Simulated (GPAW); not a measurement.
**NbC (Niobocarbide): plasmons and their dispersion**

Aim: the loss function of NbC (Niobocarbide) against energy and momentum transfer, as electron energy-loss or inelastic X-ray scattering sees it.

Method: DFT, PBE, plane-wave PAW (GPAW data sets), scalar-relativistic, RPA, finite momentum transfer, in GPAW 26.7.0.

Most raw output is cut from this account.

## Step 1: The structure

The structure is cubic, space group Fm-3m (No. 225). Conventional cell: a = 4.469 Å, b = 4.469 Å, c = 4.469 Å, α = 90.00°, β = 90.00°, γ = 90.00°. Nearest to Nb lie 6 C at 2.23 Å. Nearest to C lie 6 Nb at 2.23 Å. Farther neighbours are not listed.

## Step 2: Ground state

First the ground state: is it a metal or has it a gap?

This step: DFT, PBE, plane-wave PAW (GPAW data sets), scalar-relativistic, ground state (GPAW 26.7.0).

gs.py reads:

```python
from ase import Atoms
from ase.dft.bandgap import bandgap
from gpaw import GPAW, PW, FermiDirac

atoms = Atoms(['Nb', 'C'],
              cell=[[0.000000000000, 2.234550000000, 2.234550000000],
                    [2.234550000000, 0.000000000000, 2.234550000000],
                    [2.234550000000, 2.234550000000, 0.000000000000]],
              scaled_positions=[[0.000000000000, 0.000000000000, 0.000000000000],
                                [0.500000000000, 0.500000000000, 0.500000000000]],
              pbc=[True, True, True])
atoms.calc = GPAW(mode=PW(500), xc='PBE', kpts={'size': (9, 9, 9), 'gamma': True},
                  occupations=FermiDirac(0.05), maxiter=150, txt='gs.txt')
print('energy (eV)', atoms.get_potential_energy())
print('Fermi level (eV)', atoms.calc.get_fermi_level())
print('valence electrons', atoms.calc.get_number_of_electrons())
print('gap (eV)', bandgap(atoms.calc, output=None)[0])
print('direct gap (eV)', bandgap(atoms.calc, direct=True, output=None)[0])
atoms.calc.write('gs.gpw')
```

The run is started by

```bash
$ OMP_NUM_THREADS=1 python gs.py
```

Run time: 11 s. Hardware: 1 thread of Arm Neoverse V1, shared host; peak memory 0.14 GiB.

Read-outs, printed or worked out from the files:

- energy: -20.69 eV
- Fermi energy: 13.27 eV
- electrons: 17

There are states at the Fermi level within the smearing, so the occupations stay smeared.

## Step 3: Bands for the response

The response needs many more empty bands than the density does.

This step: DFT, PBE, plane-wave PAW (GPAW data sets), scalar-relativistic, bands at fixed density (GPAW 26.7.0).

nscf.py reads:

```python
from ase.dft.bandgap import bandgap
from gpaw import GPAW, FermiDirac

calc = GPAW('gs.gpw').fixed_density(kpts={'size': (17, 17, 17), 'gamma': True}, nbands=34, convergence={'bands': 28},
                                    occupations=FermiDirac(0.05), txt='nscf.txt')
print('gap (eV)', bandgap(calc, output=None)[0])
print('direct gap (eV)', bandgap(calc, direct=True, output=None)[0])
print('top band over the Fermi level (eV)', min(calc.get_eigenvalues(kpt=k)[27] for k in range(len(calc.get_ibz_k_points()))) - calc.get_fermi_level())
calc.write('full.gpw', mode='all')
```

The run is started by

```bash
$ OMP_NUM_THREADS=1 python nscf.py
```

The job ended after 74 s (1 thread; peak memory 0.21 GiB).

## Step 4: Loss at finite momentum

The inverse dielectric function at finite momentum is what electrons and inelastic X-rays measure.

This step: DFT, PBE, plane-wave PAW (GPAW data sets), scalar-relativistic, RPA, finite momentum transfer (GPAW 26.7.0).

eels.py reads:

```python
import numpy as np
from gpaw.response.df import DielectricFunction

df = DielectricFunction('full.gpw', frequencies={'type': 'nonlinear', 'domega0': 0.03, 'omega2': 8},
                        ecut=50,
                        eta=0.15,
                        nbands=28,
                        txt='df.txt')
for i, q_c in enumerate([[0.0588235294, 0.0000000000, 0.0000000000], [0.1176470588, 0.0000000000, 0.0000000000], [0.2352941176, 0.0000000000, 0.0000000000], [0.2941176471, 0.0000000000, 0.0000000000], [0.3529411765, 0.0000000000, 0.0000000000], [0.4117647059, 0.0000000000, 0.0000000000]]):
    df.get_eels_spectrum(xc='RPA', q_c=np.array(q_c), filename=f'eels_{i}.csv')
```

The run is started by

```bash
$ OMP_NUM_THREADS=1 python eels.py
```

Elapsed: 3.9 min, on 1 thread; peak memory 0.23 GiB.

This step gave:

```
centre of weight of the strongest loss peak in the window : 25.85 eV
```

The loss function −Im 1/ε(q,E) has structure finer than the step of the table below, so its rows give means over 2 eV, whole bins alone (the curve runs from 0 to 35.0 eV). Peaks (eV: height): q = 0.14 Å⁻¹ 22.9: 2.19, 25.8: 3.56; q = 0.29 Å⁻¹ 22.7: 2.07, 26.1: 3.05; q = 0.57 Å⁻¹ 26.3: 2.46; q = 0.72 Å⁻¹ 26.4: 2.23; q = 0.86 Å⁻¹ 22.0: 1.16, 26.8: 2.11.

The momentum lies along (-0.58, 0.58, 0.58); shown as far as the bands summed reach, 35 eV; sum at mesh points, not converged in k. Table of loss function −Im 1/ε(q,E) by energy loss; means over each step:

```tsv
energy loss (eV)	q = 0.14 Å⁻¹	q = 0.29 Å⁻¹	q = 0.57 Å⁻¹	q = 0.72 Å⁻¹	q = 0.86 Å⁻¹	q = 1.00 Å⁻¹
2	0.0626	0.0553	0.0351	0.0255	0.0188	0.0157
4	0.0599	0.0594	0.0566	0.0552	0.0519	0.0454
6	0.0894	0.0848	0.0760	0.0759	0.0780	0.0816
8	0.123	0.124	0.123	0.117	0.114	0.118
10	0.196	0.196	0.194	0.186	0.172	0.151
12	0.219	0.222	0.216	0.219	0.225	0.229
14	0.321	0.353	0.445	0.473	0.477	0.454
16	0.627	0.608	0.555	0.547	0.546	0.548
18	0.660	0.631	0.565	0.524	0.480	0.434
20	0.834	0.876	0.930	0.921	0.887	0.832
22	1.62	1.53	1.25	1.11	1.02	0.919
24	1.82	1.71	1.38	1.20	1.01	0.883
26	2.53	2.44	2.11	1.85	1.57	1.27
28	0.858	0.945	1.28	1.38	1.39	1.32
30	0.490	0.504	0.608	0.675	0.747	0.804
32	0.396	0.401	0.435	0.469	0.525	0.603
34	0.519	0.526	0.546	0.572	0.597	0.622
```

## Step 5: Results

| Quantity | Value |
| --- | --- |
| centre of weight of the strongest loss peak in the window (loss at finite momentum, q = 0.14 per Å) | 25.8 eV |

At q = 0.14 Å⁻¹ the loss function has distinct maxima near 16.8 eV, 22.9 eV and 25.8 eV. Loss at finite momentum: the centre of weight of the main loss peak, taken over the points above half height, moves from 25.8 eV at q = 0.14 Å⁻¹ to 26.4 eV at 1.00 Å⁻¹. Heights and fine structure depend on the k-mesh and the broadening typed. The window ends at 35 eV, and stronger loss can lie above it. 

[Machine, clock and banner lines and Python warnings are left out of the logs.]

[Logs are printed without paths, hosts, clocks, repeated set-up lines and the standing remarks that a program may print on its own settings, such as how far it seeks lower states.]

[Hosts, paths, dates, database ids (printed as entryN), source tags and the programs' standing remarks are cut or masked in the printed files.]
